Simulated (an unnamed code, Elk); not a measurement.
## CdCl2 (model structure) sheet: optical absorption

A sheet has no bulk dielectric constant, so the results for CdCl2 (model structure) are given per area. The structure is a model built here, which may or may not match a known phase. The cell is first relaxed with the unnamed code.

Program: Elk 11.2.3 (patched build). Level of theory: DFT, PBE, all-electron APW+lo, Dirac cores, scalar-relativistic bands, independent-particle optical response without local fields. Results are calculated unless marked as measured.

Report form: the programs' logs are mostly left out.

**1. Starting point**

The cell holds 3 atoms: 1 Cd and 2 Cl. Its edges and angles: a = 3.925 Å, b = 3.925 Å, c = 29.459 Å, α = 90.0°, β = 90.0°, γ = 90.0°. All Zn replaced by Cd in a single layer of ZnCl2. Vacuum lies along c. The height across the vacuum is the one that the program set for its solve, not the one typed.

**2. Relaxation**

The structure was built or cut out here, so it is relaxed before any spectrum is computed.

This step: DFT, PBE, plane-wave PAW, default files, scalar-relativistic, relaxation (unnamed code).

File input.yaml:

```yaml
crystal:
  lattice:
    - [3.92472393, 0.0, 0.0]
    - [0.0, 3.92472393, 0.0]
    - [0.0, 0.0, 18.6675]
  atoms:
    - { symbol: Cd, position: [0.0, 0.0, 0.5] }
    - { symbol: Cl, position: [0.5, 0.0, 0.57578716] }
    - { symbol: Cl, position: [0.0, 0.5, 0.42421284] }
  periodic: [true, true, false]
kpoints:
  mp_grid: { grid: [6, 6, 1] }
scf:
  occupations: { method: fermi_dirac, width: 0.05 }
hamiltonian:
  xc: pbe
output:
  forces: true
  stress: true
relax:
  f_tol: 0.02
  max_steps: 50
  cell: {}
```

Command:

```console
dft run input.yaml --threads 4 --pin off --max-ram 8192MiB --backend cpu --events-out ev --progress --plain --runs-dir out
```

Elapsed: 11 s, on 4 threads of Arm Neoverse V2, shared host; peak memory 0.66 GiB.

With the open boundary the program solves in a cell lengthened to 29.5 Å along the normal; volumes below are of that cell.

Step by step:

| step | energy less that of the first step (eV) | largest force component (eV/Å) | volume (Å³) |
| --- | --- | --- | --- |
| 1 | 0.0000 | 0.8315 | 453.77 |
| 2 | -0.1132 | 0.0461 | 462.77 |
| 3 | -0.1183 | 0.0110 | 468.81 |
| 4 | -0.1241 | 0.0499 | 483.61 |
| 5 | -0.1249 | 0.0261 | 488.45 |
| 6 | -0.1250 | 0.0009 | 489.14 |
| 7* | -0.1258 | 0.0009 | 489.14 |

Relaxation steps marked * repeat the geometry before them on a plane-wave basis chosen anew for their cell, so energy and pressure can jump there.

The run keeps the 8 symmetry operations that it works with, so distortions that break them were not tested.

| cell as run | before | after | change |
| --- | --- | --- | --- |
| a (Å) | 3.925 | 4.075 | +3.8 % |
| b (Å) | 3.925 | 4.075 | +3.8 % |

The atoms that moved most (Å, along periodic axes as changes of fractional coordinates times the final cell, across vacuum about the mean position):

| atom | dx | dy | dz | length |
| --- | --- | --- | --- | --- |
| Cl3 | 0.000 | 0.000 | -0.049 | 0.049 |
| Cl2 | 0.000 | 0.000 | 0.049 | 0.049 |

The relaxed structure:

```
Cd Cl
1.0
     4.07481    0.00000    0.00000
     0.00000    4.07481    0.00000
     0.00000    0.00000   29.45903
Cd Cl
1 2
Direct
  0.00000 0.00000 0.31684
  0.50000 0.00000 0.36652
  0.00000 0.50000 0.26716
```

The relaxation ends with a largest force component of 8.6e-4 eV/Å.

**3. Ground state**

First the ground state: is it a metal or has it a gap?

This step: DFT, PBE, all-electron APW+lo, Dirac cores, scalar-relativistic bands, ground state (Elk 11.2.3 (patched build)).

The cell differs from the one that the last finished run ended in (c 29.459 → 18.668 Å).

File elk.in:

```
tasks
  0
  120

xctype
  20

nempty
  30

lorbcnd
  .true.

rgkmax
  7.0

swidth
  0.0018375

maxscl
  100

epsengy
  1e-05

sppath
  './'

avec
  7.700279085614 0.000000000000 0.000000000000
  0.000000000000 7.700279085614 0.000000000000
  0.000000000000 0.000000000000 35.276462431452

atoms
  2
  'Cd.in'
  1
  1.000000000000 0.000000000000 0.500000000000   0.000 0.000 0.000
  'Cl.in'
  2
  0.500000000000 1.000000000000 0.578401345700   0.000 0.000 0.000
  1.000000000000 0.500000000000 0.421598654300   0.000 0.000 0.000

ngridk
  14 14 1
```

Command:

```console
OMP_NUM_THREADS=4 elk
```

Numbers from this step:

| Property | Result |
| --- | --- |
| total energy | -6519 Ha |
| Fermi energy | -4.848 eV |
| DOS at the Fermi level | 2.00e-9 states/eV/cell |
| gap on the k-mesh | 3.651 eV |
| direct gap on the mesh | 3.651 eV |

There is a gap, 3.65 eV on this mesh (points off the mesh can give less), so no carriers' term is needed.

**4. Independent particles**

With the density converged, the vertical transitions are summed over the zone.

This step: DFT, PBE, all-electron APW+lo, Dirac cores, scalar-relativistic bands, independent-particle optical response without local fields (Elk 11.2.3 (patched build)).

Edit elk.in of step 3 so:

```diff
@@ -1,4 +1,7 @@
 tasks
-  0
-  120
+  121
+
+optcomp
+  1 1
+  3 3
 
@@ -17,9 +20,7 @@
 swidth
-  0.0018375
+  0.0055124
 
-maxscl
-  100
-
-epsengy
-  1e-05
+wplot
+  400 100 0
+  0.0 0.55124
```

Command:

```console
OMP_NUM_THREADS=4 elk
```

This step gave:

| Quantity | Value |
| --- | --- |
| static polarisability along x | 0.9963 Å |
| strongest absorbance peak | 10.24 eV |
| peak absorbance | 10.25 % |

The absorbance of the free sheet, E ∥ x has structure finer than the step of the table below, so its rows give means over 0.5 eV, whole bins alone (the curve runs from 0 to 15.0 eV). Peaks (eV: height): 5.44: 4.55, 8.14: 8.96, 10.24: 10.3.

Values under the direct gap are tails of Lorentzian lines. Table of absorbance of the free sheet, E ∥ x by photon energy; means over each step:

photon energy (eV), absorbance of the free sheet, E ∥ x (%) and a bar:
```
      0.5        0.0 
      1.0        0.0 
      1.5        0.0 
      2.0        0.0 
      2.5        0.0 
      3.0        0.1 
      3.5        0.4 #
      4.0        1.3 ####
      4.5        1.7 #####
      5.0        2.9 #########
      5.5        4.1 ############
      6.0        3.0 #########
      6.5        2.9 #########
      7.0        3.5 ##########
      7.5        4.7 ##############
      8.0        8.0 ########################
      8.5        7.4 ######################
      9.0        7.2 ######################
      9.5        6.9 #####################
     10.0        9.1 ###########################
     10.5       10.0 ##############################
     11.0        9.1 ###########################
     11.5        6.6 ####################
     12.0        5.8 #################
     12.5        6.2 ###################
     13.0        5.5 ################
     13.5        5.0 ###############
     14.0        4.5 #############
     14.5        4.1 ############
```

The Im polarisability per area, E ∥ x has structure finer than the step of the table below, so its rows give means over 0.5 eV, whole bins alone (the curve runs from 0 to 15.0 eV). Peaks (eV: height): 5.40: 1.38, 8.14: 1.90, 10.20: 1.76.

Values under the direct gap are tails of Lorentzian lines. Im polarisability per area, E ∥ x against photon energy; means over each step:

photon energy (eV), Im polarisability per area, E ∥ x (Å) and a bar:
```
      0.5       0.00 
      1.0       0.01 
      1.5       0.01 
      2.0       0.02 
      2.5       0.03 
      3.0       0.05 #
      3.5       0.20 ###
      4.0       0.50 #########
      4.5       0.61 ###########
      5.0       0.93 ################
      5.5       1.23 ######################
      6.0       0.81 ##############
      6.5       0.72 #############
      7.0       0.81 ##############
      7.5       1.03 ##################
      8.0       1.70 ##############################
      8.5       1.49 ##########################
      9.0       1.36 ########################
      9.5       1.22 ######################
     10.0       1.57 ############################
     10.5       1.67 #############################
     11.0       1.43 #########################
     11.5       0.96 #################
     12.0       0.81 ##############
     12.5       0.84 ###############
     13.0       0.70 ############
     13.5       0.61 ###########
     14.0       0.53 #########
     14.5       0.47 ########
```

The Re polarisability per area, E ∥ x by photon energy:

| photon energy (eV) | Re polarisability per area, E ∥ x (Å) |
| --- | --- |
| 0.0 | 0.996 |
| 0.5 | 1.00 |
| 1.0 | 1.02 |
| 1.5 | 1.04 |
| 2.0 | 1.09 |
| 2.5 | 1.16 |
| 3.0 | 1.27 |
| 3.5 | 1.51 |
| 4.0 | 1.43 |
| 4.5 | 1.47 |
| 5.0 | 1.47 |
| 5.5 | 0.839 |
| 6.0 | 0.749 |
| 6.5 | 0.896 |
| 7.0 | 1.04 |
| 7.5 | 1.34 |
| 8.0 | 1.07 |
| 8.5 | 0.473 |
| 9.0 | 0.261 |
| 9.5 | 0.392 |
| 10.0 | 0.482 |
| 10.5 | -0.148 |
| 11.0 | -0.601 |
| 11.5 | -0.642 |
| 12.0 | -0.385 |
| 12.5 | -0.399 |
| 13.0 | -0.487 |
| 13.5 | -0.417 |
| 14.0 | -0.457 |
| 14.5 | -0.328 |

**5. Results**

| Property | Result |
| --- | --- |
| static polarisability along x | 0.996 Å |
| strongest absorbance peak | 10.2 eV |
| peak absorbance | 10.3 % |

In words: At this level (PBE, independent particles) the CdCl2 sheet has a static in-plane polarisability of 1.00 Å and absorbs 0.0 % of green light at normal incidence. In the base run the highest peak of the absorbance is 10.3 % of normally incident light, at 10.24 eV (E ∥ x, up to 15 eV). On the mesh the gap is 3.65 eV and the least direct gap 3.65 eV. Excitons and phonon-assisted transitions are missing, and so are local fields; PBE gaps are as a rule too small, which pulls the onset down and the polarisability up. The sum runs over mesh points, so small or evenly spaced maxima can still be ripples of the mesh. In the base run the cell is 18.7 Å high, and the in-plane polarisability is (ε − 1) times that height over 4π; a run in another cell uses its own height. Besides steps told in other documents, this task had 3 steps that ran out of time; those not told in a step above aren't shown.

[Machine, clock and banner lines and Python warnings are left out of the logs.]

[Logs are printed without paths, hosts, clocks, repeated set-up lines and the standing remarks that a program may print on its own settings, such as how far it seeks lower states.]

[Hosts, paths, dates, database ids (printed as entryN), source tags and the programs' standing remarks are cut or masked in the printed files.]
